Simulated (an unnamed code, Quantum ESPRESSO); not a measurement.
# K2Se: band edges in two programs

Aim: do two plane-wave programs agree on the gap, masses and deformation potentials of K2Se?

Calculated with Quantum ESPRESSO 7.5 and the unnamed code; DFT LDA, scalar-relativistic, plane waves, GBRV ultrasoft pseudopotentials, in the first sound run; inputs show where later runs differ.

## (1) Starting point

Symmetry: Fm-3m, No. 225, cubic system. The conventional cell has a = 7.407 Å, b = 7.407 Å, c = 7.407 Å, α = 90.00°, β = 90.00°, γ = 90.00°. Nearest to K lie 4 Se at 3.21 Å. Se has 8 K at 3.21 Å nearest. Farther neighbours and most contacts between anions are not listed.

## (2) Ground state, Quantum ESPRESSO

The self-consistent density of the unstrained cell, on which its band runs build.

scf.in

```
 &control
    calculation='scf',
    prefix='x',
    outdir='./tmp',
    pseudo_dir='./pseudo',
    tprnfor=.true.,
    tstress=.true.,
 /
 &system
    ibrav=0,
    nat=3,
    ntyp=2,
    ecutwfc=40.0,
    ecutrho=240.0,
    occupations='fixed',
    nbnd=14,
 /
 &electrons
    conv_thr=1.0d-12,
    mixing_beta=0.7,
    electron_maxstep=100,
 /
ATOMIC_SPECIES
 K      39.0983  K.upf
 Se     78.9710  Se.upf
CELL_PARAMETERS angstrom
     0.000000000    3.703401391    3.703401391
     3.703401391    0.000000000    3.703401391
     3.703401391    3.703401391    0.000000000
ATOMIC_POSITIONS crystal
 K      0.250000000   0.250000000   0.250000000
 K      0.750000000   0.750000000   0.750000000
 Se     0.000000000   0.000000000   0.000000000
K_POINTS automatic
 6 6 6 0 0 0
```

Run with:

```
$ OMP_NUM_THREADS=1 mpirun -n 4 pw.x -nk 4 -in scf.in > scf.out
```

What it wrote:

```text
Program PWSCF v.7.5

     This program is part of the open-source Quantum ESPRESSO suite
     for quantum simulation of materials; please cite
         "P. Giannozzi et al., J. Phys.:Condens. Matter 21 395502 (2009);
         "P. Giannozzi et al., J. Phys.:Condens. Matter 29 465901 (2017);
         "P. Giannozzi et al., J. Chem. Phys. 152 154105 (2020);
     in publications or presentations arising from this work. More details at

     Message from routine setup:
     using ibrav=0 with symmetry is DISCOURAGED, use correct ibrav instead

     G-vector sticks info
     --------------------
     sticks:   dense  smooth     PW     G-vecs:    dense   smooth      PW
     Sum        1627    1069    313                43143    23409    3767

     Using Slab Decomposition

     bravais-lattice index     =            0
     lattice parameter (alat)  =       9.8973  a.u.
     unit-cell volume          =     685.5339 (a.u.)^3
     number of atoms/cell      =            3
     number of atomic types    =            2
     number of electrons       =        24.00
     number of Kohn-Sham states=           14
     kinetic-energy cutoff     =      40.0000  Ry
     charge density cutoff     =     240.0000  Ry
     scf convergence threshold =      1.0E-12
     mixing beta               =       0.7000
     number of iterations used =            8  plain     mixing
     Exchange-correlation= SLA  PZ   NOGX NOGC
                           (   1   1   0   0   0   0   0)

     celldm(1)=   9.897253  celldm(2)=   0.000000  celldm(3)=   0.000000
     celldm(4)=   0.000000  celldm(5)=   0.000000  celldm(6)=   0.000000

     crystal axes: (cart. coord. in units of alat)
               a(1) = (   0.000000   0.707107   0.707107 )
               a(2) = (   0.707107   0.000000   0.707107 )
               a(3) = (   0.707107   0.707107   0.000000 )

     reciprocal axes: (cart. coord. in units 2 pi/alat)
               b(1) = ( -0.707107  0.707107  0.707107 )
               b(2) = (  0.707107 -0.707107  0.707107 )
               b(3) = (  0.707107  0.707107 -0.707107 )

     PseudoPot. # 1 for K  read from file:
     ./pseudo/K.upf
     Pseudo is Ultrasoft + core correction, Zval =  9.0
     Using radial grid of  841 points,  6 beta functions with:
                l(1) =   0
                l(2) =   0
                l(3) =   1
                l(4) =   1
                l(5) =   2
                l(6) =   2
     Q(r) pseudized with  6 coefficients,  rinner =    1.500   1.500   1.500
                                                       1.500   1.500

     PseudoPot. # 2 for Se read from file:
     ./pseudo/Se.upf
     Pseudo is Ultrasoft + core correction, Zval =  6.0
     Using radial grid of  877 points,  6 beta functions with:
                l(1) =   0
                l(2) =   0
                l(3) =   1
                l(4) =   1
                l(5) =   2
                l(6) =   2
     Q(r) pseudized with  8 coefficients,  rinner =    1.300   1.300   1.300
                                                       1.300   1.300

     atomic species   valence    mass     pseudopotential
     K                 9.00    39.09830     K ( 1.00)
     Se                6.00    78.97100     Se( 1.00)

     48 Sym. Ops., with inversion, found

   Cartesian axes

     site n.     atom                  positions (alat units)
         1        K      tau(   1) = (   0.3535534   0.3535534   0.3535534  )
         2        K      tau(   2) = (   1.0606602   1.0606602   1.0606602  )
         3        Se     tau(   3) = (   0.0000000   0.0000000   0.0000000  )

     number of k points=    16
                       cart. coord. in units 2pi/alat
        k(    1) = (   0.0000000   0.0000000   0.0000000), wk =   0.0092593
        k(    2) = (   0.1178511   0.1178511  -0.1178511), wk =   0.0740741
        k(    3) = (   0.2357023   0.2357023  -0.2357023), wk =   0.0740741
        k(    4) = (  -0.3535534  -0.3535534   0.3535534), wk =   0.0370370
        k(    5) = (   0.2357023   0.0000000  -0.0000000), wk =   0.0555556
        k(    6) = (   0.3535534   0.1178511  -0.1178511), wk =   0.2222222
        k(    7) = (  -0.2357023  -0.4714045   0.4714045), wk =   0.2222222
        k(    8) = (  -0.1178511  -0.3535534   0.3535534), wk =   0.2222222
        k(    9) = (   0.0000000  -0.2357023   0.2357023), wk =   0.1111111
        k(   10) = (   0.4714045   0.0000000  -0.0000000), wk =   0.0555556
        k(   11) = (  -0.1178511  -0.5892557   0.5892557), wk =   0.2222222
        k(   12) = (  -0.0000000  -0.4714045   0.4714045), wk =   0.1111111
        k(   13) = (  -0.7071068   0.0000000   0.0000000), wk =   0.0277778
        k(   14) = (  -0.2357023  -0.4714045   0.7071068), wk =   0.2222222
        k(   15) = (  -0.1178511  -0.3535534   0.5892557), wk =   0.2222222
        k(   16) = (  -0.7071068   0.2357023   0.0000000), wk =   0.1111111

     Dense  grid:    43143 G-vectors     FFT dimensions: (  50,  50,  50)

     Smooth grid:    23409 G-vectors     FFT dimensions: (  40,  40,  40)

     Initial potential from superposition of free atoms

     starting charge      22.9944, renormalised to      24.0000
     Starting wfcs are   20 randomized atomic wfcs

     per-process dynamical memory:    59.6 Mb

     Self-consistent Calculation

     iteration #  1     ecut=    40.00 Ry     beta= 0.70
     Davidson diagonalization with overlap
     ethr =  1.00E-02,  avg # of iterations =  4.1

     total energy              =    -157.11004544 Ry
     estimated scf accuracy    <       0.48094459 Ry

     iteration #  2     ecut=    40.00 Ry     beta= 0.70
     Davidson diagonalization with overlap
     ethr =  2.00E-03,  avg # of iterations =  4.3

     total energy              =    -157.30737978 Ry
     estimated scf accuracy    <       0.24816871 Ry

     iteration #  3     ecut=    40.00 Ry     beta= 0.70
     Davidson diagonalization with overlap
     ethr =  1.03E-03,  avg # of iterations =  2.4

     total energy              =    -157.34880352 Ry
     estimated scf accuracy    <       0.00870586 Ry

     iteration #  4     ecut=    40.00 Ry     beta= 0.70
     Davidson diagonalization with overlap
     c_bands:  1 eigenvalues not converged
     c_bands:  1 eigenvalues not converged
     ethr =  3.63E-05,  avg # of iterations = 14.8

     total energy              =    -157.36062059 Ry
     estimated scf accuracy    <       0.00342008 Ry

     iteration #  5     ecut=    40.00 Ry     beta= 0.70
     Davidson diagonalization with overlap
     ethr =  1.43E-05,  avg # of iterations =  4.6

     total energy              =    -157.36204548 Ry
     estimated scf accuracy    <       0.00127522 Ry

     iteration #  6     ecut=    40.00 Ry     beta= 0.70
     Davidson diagonalization with overlap
     ethr =  5.31E-06,  avg # of iterations =  2.4

     total energy              =    -157.36207477 Ry
     estimated scf accuracy    <       0.00021093 Ry

     iteration #  7     ecut=    40.00 Ry     beta= 0.70
     Davidson diagonalization with overlap
     ethr =  8.79E-07,  avg # of iterations =  5.2

     total energy              =    -157.36222806 Ry
     estimated scf accuracy    <       0.00010587 Ry

     iteration #  8     ecut=    40.00 Ry     beta= 0.70
     Davidson diagonalization with overlap
     ethr =  4.41E-07,  avg # of iterations =  2.3

     total energy              =    -157.36224210 Ry
     estimated scf accuracy    <       0.00000972 Ry

     iteration #  9     ecut=    40.00 Ry     beta= 0.70
     Davidson diagonalization with overlap
     ethr =  4.05E-08,  avg # of iterations =  9.9

     total energy              =    -157.36225679 Ry
     estimated scf accuracy    <       0.00000046 Ry

     iteration # 10     ecut=    40.00 Ry     beta= 0.70
     Davidson diagonalization with overlap
     ethr =  1.91E-09,  avg # of iterations = 12.8

     total energy              =    -157.36225876 Ry
     estimated scf accuracy    <       0.00000077 Ry

     iteration # 11     ecut=    40.00 Ry     beta= 0.70
     Davidson diagonalization with overlap
     ethr =  1.91E-09,  avg # of iterations =  2.0

     total energy              =    -157.36225793 Ry
     estimated scf accuracy    <       0.00000121 Ry

     iteration # 12     ecut=    40.00 Ry     beta= 0.70
     Davidson diagonalization with overlap
     ethr =  1.91E-09,  avg # of iterations =  5.0

     total energy              =    -157.36225848 Ry
     estimated scf accuracy    <       0.00000085 Ry

     iteration # 13     ecut=    40.00 Ry     beta= 0.70
     Davidson diagonalization with overlap
     ethr =  1.91E-09,  avg # of iterations =  2.0

     total energy              =    -157.36225833 Ry
     estimated scf accuracy    <       0.00000035 Ry

     iteration # 14     ecut=    40.00 Ry     beta= 0.70
     Davidson diagonalization with overlap
     ethr =  1.47E-09,  avg # of iterations =  4.1

     total energy              =    -157.36225843 Ry
     estimated scf accuracy    <          1.7E-09 Ry

     iteration # 15     ecut=    40.00 Ry     beta= 0.70
     Davidson diagonalization with overlap
     c_bands:  2 eigenvalues not converged
     c_bands:  2 eigenvalues not converged
     c_bands:  1 eigenvalues not converged
     ethr =  7.04E-12,  avg # of iterations = 22.4

     total energy              =    -157.36225845 Ry
     estimated scf accuracy    <          1.6E-09 Ry

     iteration # 16     ecut=    40.00 Ry     beta= 0.70
     Davidson diagonalization with overlap
     ethr =  6.74E-12,  avg # of iterations =  5.3

     total energy              =    -157.36225845 Ry
     estimated scf accuracy    <          4.3E-09 Ry

     iteration # 17     ecut=    40.00 Ry     beta= 0.70
     Davidson diagonalization with overlap
     ethr =  6.74E-12,  avg # of iterations =  1.0

     total energy              =    -157.36225845 Ry
     estimated scf accuracy    <          3.7E-09 Ry

     iteration # 18     ecut=    40.00 Ry     beta= 0.70
     Davidson diagonalization with overlap
     ethr =  6.74E-12,  avg # of iterations =  4.1

     total energy              =    -157.36225845 Ry
     estimated scf accuracy    <          1.1E-12 Ry

     iteration # 19     ecut=    40.00 Ry     beta= 0.70
     Davidson diagonalization with overlap
     c_bands:  1 eigenvalues not converged
     ethr =  1.00E-13,  avg # of iterations = 17.9

     End of self-consistent calculation

          k = 0.0000 0.0000 0.0000 (  2891 PWs)   bands (ev):

   -26.0806 -25.9902  -9.8866  -9.8866  -9.8866  -9.6293  -9.6293  -9.6293
    -7.4448   2.4954   2.4954   2.4954   4.8546   7.8964

          k = 0.1179 0.1179-0.1179 (  2911 PWs)   bands (ev):

   -26.0742 -25.9960  -9.8833  -9.8720  -9.8720  -9.6917  -9.6494  -9.6494
    -7.3675   2.2662   2.5360   2.5360   5.4859   7.9361

          k = 0.2357 0.2357-0.2357 (  2929 PWs)   bands (ev):

   -26.0571 -26.0119  -9.9022  -9.8300  -9.8300  -9.7768  -9.7016  -9.7016
    -7.2283   2.0270   2.6183   2.6183   6.5758   8.0974

          k =-0.3536-0.3536 0.3536 (  2914 PWs)   bands (ev):

   -26.0342 -26.0341  -9.9336  -9.7911  -9.7754  -9.7754  -9.7609  -9.7609
    -7.1649   1.9667   2.6599   2.6599   7.4132   7.4420

          k = 0.2357 0.0000-0.0000 (  2910 PWs)   bands (ev):

   -26.0726 -25.9974  -9.9050  -9.9050  -9.8060  -9.7812  -9.6190  -9.6190
    -7.3453   2.1850   2.5607   2.5607   5.6776   7.6613

          k = 0.3536 0.1179-0.1179 (  2933 PWs)   bands (ev):

   -26.0605 -26.0084  -9.9463  -9.9027  -9.8786  -9.7312  -9.6424  -9.6306
    -7.2341   2.0224   2.5868   2.6330   6.4632   7.5883

          k =-0.2357-0.4714 0.4714 (  2937 PWs)   bands (ev):

   -26.0415 -26.0265 -10.0198  -9.8801  -9.8626  -9.7026  -9.6767  -9.6616
    -7.1519   2.0342   2.5361   2.6810   6.7684   7.8099

          k =-0.1179-0.3536 0.3536 (  2922 PWs)   bands (ev):

   -26.0472 -26.0211 -10.0080  -9.8598  -9.7929  -9.7670  -9.7432  -9.6164
    -7.1708   2.0678   2.5161   2.6561   6.8090   7.7728

          k = 0.0000-0.2357 0.2357 (  2918 PWs)   bands (ev):

   -26.0648 -26.0046  -9.9411  -9.8307  -9.8139  -9.7901  -9.7135  -9.6089
    -7.2749   2.1155   2.5538   2.5834   6.2201   7.8875

          k = 0.4714 0.0000-0.0000 (  2918 PWs)   bands (ev):

   -26.0566 -26.0115 -10.0488  -9.9409  -9.9409  -9.6396  -9.5982  -9.5982
    -7.1801   1.8799   2.6856   2.6856   6.2920   7.9903

          k =-0.1179-0.5893 0.5893 (  2927 PWs)   bands (ev):

   -26.0467 -26.0207 -10.1266  -9.9410  -9.9329  -9.6184  -9.6115  -9.5819
    -7.1243   1.9261   2.6102   2.7234   6.1451   7.9276

          k =-0.0000-0.4714 0.4714 (  2936 PWs)   bands (ev):

   -26.0338 -26.0337 -10.1105  -9.9154  -9.8787  -9.6818  -9.6641  -9.5717
    -7.1207   2.1924   2.3306   2.7086   6.3598   7.9847

          k =-0.7071 0.0000 0.0000 (  2954 PWs)   bands (ev):

   -26.0486 -26.0186 -10.1695  -9.9597  -9.9597  -9.5880  -9.5880  -9.5546
    -7.1096   1.8089   2.7446   2.7446   5.9177   7.6571

          k =-0.2357-0.4714 0.7071 (  2938 PWs)   bands (ev):

   -26.0490 -26.0190 -10.0557  -9.9411  -9.8543  -9.7022  -9.6506  -9.5894
    -7.1571   2.0308   2.5203   2.6809   6.4746   8.0372

          k =-0.1179-0.3536 0.5893 (  2944 PWs)   bands (ev):

   -26.0338 -26.0338 -10.1048  -9.9598  -9.7827  -9.7791  -9.6007  -9.5959
    -7.1207   2.1777   2.3465   2.7083   6.3592   8.1806

          k =-0.7071 0.2357 0.0000 (  2934 PWs)   bands (ev):

   -26.0411 -26.0261 -10.1506  -9.9806  -9.8693  -9.6843  -9.5798  -9.5622
    -7.1068   2.0283   2.4927   2.7287   6.0894   7.9699

     highest occupied, lowest unoccupied level (ev):     2.7446    4.8546

!    total energy              =    -157.36225845 Ry
     estimated scf accuracy    <          4.6E-13 Ry

     The total energy is the sum of the following terms:
     one-electron contribution =     -53.34740880 Ry
     hartree contribution      =      33.04160140 Ry
     xc contribution           =     -47.21055714 Ry
     ewald contribution        =     -89.84589390 Ry

     convergence has been achieved in  19 iterations

     Forces acting on atoms (cartesian axes, Ry/au):

     atom    1 type  1   force =     0.00000000    0.00000000    0.00000000
     atom    2 type  1   force =    -0.00000000   -0.00000000    0.00000000
     atom    3 type  2   force =    -0.00000000   -0.00000000    0.00000000

     Total force =     0.000000     Total SCF correction =     0.000000

     Computing stress (Cartesian axis) and pressure

          total   stress  (Ry/bohr**3)                   (kbar)     P=       -4.02
  -0.00002733   0.00000000   0.00000000           -4.02        0.00        0.00
   0.00000000  -0.00002733   0.00000000            0.00       -4.02        0.00
   0.00000000   0.00000000  -0.00002733            0.00        0.00       -4.02

     Writing all to output data dir ./tmp/x.save/ :
     XML data file, charge density, pseudopotentials, collected wavefunctions

   JOB DONE.
```

Run time: 11 s. Hardware: 4 MPI ranks of Arm Neoverse V2, shared host; peak memory 0.1 GiB; 43 s of CPU time.

Numbers from this step:

- free energy: -2141.0226 eV
- energy per atom: -713.6742 eV
- volume per atom: 33.86 Å³
- pressure: -0.4020 GPa
- gap on the ground-state mesh: 2.110 eV

At this level the gap is 2.11 eV on the k-mesh of the self-consistent run, which can miss the band edges.

(Part 1 of 4 ends here.)

[Launcher and loader lines and one remark on files are left out of these logs.]

[Logs are printed without paths, hosts, clocks, repeated set-up lines and the standing remarks that a program may print on its own settings, such as how far it seeks lower states.]

[Hosts, paths, dates, database ids (printed as entryN), source tags and the programs' standing remarks are cut or masked in the printed files.]
